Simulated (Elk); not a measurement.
# Which kernel shows the exciton? All-electron spectra of KMgH3 (Pm-3m), part 2 of 2

Wanted: ε₂ and ε(0) of KMgH3 (Pm-3m) at five levels, with cost.

Elk 11.2.3 (patched build); LDA with a scissors shift, linear response and BSE, all-electron APW+lo. Known limits of the many-body steps: not at the basis limit; coarse k mesh; bindings not settled in the k mesh.

So far. Step 8 (Adiabatic LDA kernel): ε(0) = 3.19, tallest peak 10.7 at 7.52 eV. Step 10 (BSE): ε(0) = 3.39, tallest peak 21.1 at 6.07 eV; lowest state 5.730 eV.

### Step 11. BSE, triplet (no exchange term)

Level of this step: Bethe-Salpeter equation on LDA with a scissors shift, all-electron APW+lo (Elk).

Input file elk.in:

```
tasks
  185
  186
  187

xctype
  3

rgkmax
  8.5

gmaxvr
  18.0

lmaxapw
  10

lmaxo
  8

nxlo
  2

lorbcnd
  .true.

autolinengy
  .true.

tshift
  .false.

ngridk
  4 4 4

vkloff
  0.05 0.15 0.25

nempty
  10

swidth
  0.00551

scissor
  0.08194

gmaxrf
  2.5

wplot
  308 100 0
  0.0 0.5677

optcomp
  1 1
  2 2
  3 3

nvbse
  4

ncbse
  4

hxbse
  .false.

sppath
  './'

avec
  7.6061476516 0.0000000000 0.0000000000
  0.0000000000 7.6061476516 0.0000000000
  0.0000000000 0.0000000000 7.6061476516

atoms
  3
  'K.in'
  1
  0.0000000000 0.0000000000 0.0000000000
  'Mg.in'
  1
  0.5000000000 0.5000000000 0.5000000000
  'H.in'
  3
  0.0000000000 0.5000000000 0.5000000000
  0.5000000000 0.0000000000 0.5000000000
  0.5000000000 0.5000000000 0.0000000000
```

Run with:

```console
OMP_NUM_THREADS=4 elk > log
```

Numbers of over 12 decimals in the logs are rounded to 6 here.

What it wrote:

```text
┌─────────────────────────────────┐
│ Elk code version 11.2.3 started │
└─────────────────────────────────┘

┌────────────────────┐
│ Current task : 185 │
└────────────────────┘

Info(writehmlbse): setting up BSE Hamiltonian matrix
Info(hmldbse): 1 of 64 k-points
Info(hmldbse): 2 of 64 k-points
[... further progress lines ...]

Info(writehmlbse): BSE Hamiltonian matrix written to HMLBSE.OUT

┌────────────────────┐
│ Current task : 186 │
└────────────────────┘
Info(writeevbse): diagonalising the BSE Hamiltonian matrix

Info(writeevbse):
 BSE eigenvectors and eigenvalues written to EVBSE.OUT
 BSE eigenvalues written to EIGVAL_BSE.OUT

┌────────────────────┐
│ Current task : 187 │
└────────────────────┘

Info(dielectric_bse):
 dielectric tensor written to EPSILON_BSE_ij.OUT
 for components
  i = 1, j = 1
  i = 2, j = 2
  i = 3, j = 3

┌──────────────────┐
│ Elk code stopped │
└──────────────────┘
```

It took 3.3 min on 4 threads of Arm Neoverse N1, shared host; peak memory 0.31 GiB.

The lowest triplet lies at 5.453 eV; without spin-orbit coupling triplets are dark, so no spectrum is read.

### Step 12. BSE, no direct term

elk.in: that of step 11 with these lines changed.

```diff
@@ -65,3 +65,3 @@
 
-hxbse
+hdbse
   .false.
```

Run with:

```console
OMP_NUM_THREADS=4 elk > log
```

What it wrote:

```text
┌─────────────────────────────────┐
│ Elk code version 11.2.3 started │
└─────────────────────────────────┘

┌────────────────────┐
│ Current task : 185 │
└────────────────────┘

Info(writehmlbse): setting up BSE Hamiltonian matrix
Info(hmlxbse): 1 of 64 k-points
Info(hmlxbse): 2 of 64 k-points
[... further progress lines ...]

Info(writehmlbse): BSE Hamiltonian matrix written to HMLBSE.OUT

┌────────────────────┐
│ Current task : 186 │
└────────────────────┘
Info(writeevbse): diagonalising the BSE Hamiltonian matrix

Info(writeevbse):
 BSE eigenvectors and eigenvalues written to EVBSE.OUT
 BSE eigenvalues written to EIGVAL_BSE.OUT

┌────────────────────┐
│ Current task : 187 │
└────────────────────┘

Info(dielectric_bse):
 dielectric tensor written to EPSILON_BSE_ij.OUT
 for components
  i = 1, j = 1
  i = 2, j = 2
  i = 3, j = 3

┌──────────────────┐
│ Elk code stopped │
└──────────────────┘
```

Elapsed: 71 s, on 4 threads; peak memory 0.32 GiB; 6.5 min of CPU time.

ε(0) = 2.75, tallest peak 8.05 at 7.62 eV; lowest state 6.576 eV.

### Step 13. BSE, fewer transitions

elk.in: that of step 12 with these lines changed.

```diff
@@ -60,9 +60,6 @@
 nvbse
-  4
+  3
 
 ncbse
-  4
-
-hdbse
-  .false.
+  3
```

Run with:

```console
OMP_NUM_THREADS=4 elk > log
```

What it wrote:

```text
┌─────────────────────────────────┐
│ Elk code version 11.2.3 started │
└─────────────────────────────────┘

┌────────────────────┐
│ Current task : 185 │
└────────────────────┘

Info(writehmlbse): setting up BSE Hamiltonian matrix
Info(hmlxbse): 1 of 64 k-points
Info(hmlxbse): 2 of 64 k-points
[... further progress lines ...]

Info(writehmlbse): BSE Hamiltonian matrix written to HMLBSE.OUT

┌────────────────────┐
│ Current task : 186 │
└────────────────────┘
Info(writeevbse): diagonalising the BSE Hamiltonian matrix

Info(writeevbse):
 BSE eigenvectors and eigenvalues written to EVBSE.OUT
 BSE eigenvalues written to EIGVAL_BSE.OUT

┌────────────────────┐
│ Current task : 187 │
└────────────────────┘

Info(dielectric_bse):
 dielectric tensor written to EPSILON_BSE_ij.OUT
 for components
  i = 1, j = 1
  i = 2, j = 2
  i = 3, j = 3

┌──────────────────┐
│ Elk code stopped │
└──────────────────┘
```

It took 3.5 min on 4 threads; peak memory 0.31 GiB.

ε(0) = 3.15, tallest peak 20.2 at 6.07 eV; lowest state 5.740 eV.

### Step 14. BSE, beyond Tamm-Dancoff

elk.in: that of step 13 with these lines changed.

```diff
@@ -60,6 +60,9 @@
 nvbse
-  3
+  4
 
 ncbse
-  3
+  4
+
+bsefull
+  .true.
```

Run with:

```console
OMP_NUM_THREADS=4 elk > log
```

What it wrote:

```text
┌─────────────────────────────────┐
│ Elk code version 11.2.3 started │
└─────────────────────────────────┘

┌────────────────────┐
│ Current task : 185 │
└────────────────────┘

Info(writehmlbse): setting up BSE Hamiltonian matrix
Info(hmlxbse): 1 of 64 k-points
Info(hmlxbse): 2 of 64 k-points
[... further progress lines ...]

Info(writehmlbse): BSE Hamiltonian matrix written to HMLBSE.OUT

┌────────────────────┐
│ Current task : 186 │
└────────────────────┘
Info(writeevbse): diagonalising the BSE Hamiltonian matrix

Info(writeevbse):
 BSE eigenvectors and eigenvalues written to EVBSE.OUT
 BSE eigenvalues written to EIGVAL_BSE.OUT

┌────────────────────┐
│ Current task : 187 │
└────────────────────┘

Info(dielectric_bse):
 dielectric tensor written to EPSILON_BSE_ij.OUT
 for components
  i = 1, j = 1
  i = 2, j = 2
  i = 3, j = 3

┌──────────────────┐
│ Elk code stopped │
└──────────────────┘
```

Wall time 7.8 min (4 threads); peak memory 0.37 GiB; 31 min of CPU time.

ε(0) = 3.39, tallest peak 20.8 at 6.07 eV; lowest state 5.726 eV.

### Step 15. BSE, a keyword of another program

elk.in: that of step 14 with these lines changed.

```diff
@@ -65,4 +65,4 @@
 
-bsefull
-  .true.
+nbandso
+  4
```

Run with:

```console
OMP_NUM_THREADS=4 elk > log
```

What it wrote:

```text
┌─────────────────────────────────┐
│ Elk code version 11.2.3 started │
└─────────────────────────────────┘

Error(readinput): invalid block name : nbandso
```

Run time: 0.01 s. Hardware: 4 threads; peak memory 0.05 GiB.

The run stopped with an error after 0.01 s.

The program's words: Error(readinput): invalid block name : nbandso

The fault put into this input: a keyword that this program doesn't know.

### Step 16. The spectra together

All on the shifted 4×4×4 mesh, broadened by 0.15 eV. Times are wall times on 4 threads of Arm Neoverse N1, shared host, good to a factor of about two. BSE times leave out the screening step.

```tsv
level	ε(0)	tallest peak (eV)	height	lowest state (eV)	binding (eV)	time
independent particles	3.21	7.52	11.0	-	-	6.9 s
RPA with local fields	3.00	7.57	8.72	-	-	36 s
bootstrap kernel	3.60	6.92	19.0	-	-	37 s
adiabatic LDA kernel	3.19	7.52	10.7	-	-	41 s
BSE	3.39	6.07	21.1	5.730	0.830	4.4 min
BSE, triplet (no exchange term)	-	-	-	5.453	1.108	3.3 min
BSE, no direct term	2.75	7.62	8.05	6.576	-0.016	71 s
BSE, fewer transitions	3.15	6.07	20.2	5.740	0.820	3.5 min
BSE, beyond Tamm-Dancoff	3.39	6.07	20.8	5.726	0.834	7.8 min
```

### Step 17. Summary of results

```json
{"LDA gap": "2.06 eV", "TB09 gap": "4.90 eV (loop not fully converged; the shift rests on it)", "lowest exciton, BSE": "5.73 eV (not settled in the k mesh)", "kernel nearest to BSE": "bootstrap kernel"}
```

In words: Judged by the weight under ε₂ up to 1 eV above the direct gap, bootstrap kernel comes nearest to BSE (80 % of it); the others hold 33 % (independent particles), 30 % (adiabatic LDA kernel) and 23 % (RPA with local fields). BSE puts the lowest exciton at 5.73 eV, 0.83 eV under the least direct gap on this mesh; one mesh cell's Coulomb term is 0.85 eV, so the binding is not shown settled. Local fields lower ε(0) from 3.21 to 3.00. BSE gives 3.39 from its narrow window of bands, against 2.75 without the direct term. No kernel puts its tallest peak under the direct gap; smaller peaks under it are not judged by this test. The variant «triplet (no exchange term)» moves the lowest state by −0.277 eV. The variant «no direct term» moves the lowest state by +0.846 eV. The variant «fewer transitions» moves the lowest state by +0.010 eV. The variant «beyond Tamm-Dancoff» moves the lowest state by −0.004 eV. The mesh is coarse, so peak shapes are jagged and only trends between levels carry over. The shifted mesh breaks the symmetry, so axes that should agree can differ.

[Paths, hosts, dates, memory and timing lines, banners, echoed tables and standing remarks are left out of the program output.]

[Logs are printed without paths, hosts, clocks, repeated set-up lines and the standing remarks that a program may print on its own settings, such as how far it seeks lower states.]

[Runs of the session that timed out or met a known fault of the program may be left out.]

[Hosts, paths, dates, database ids (printed as entryN), source tags and the programs' standing remarks are cut or masked in the printed files.]
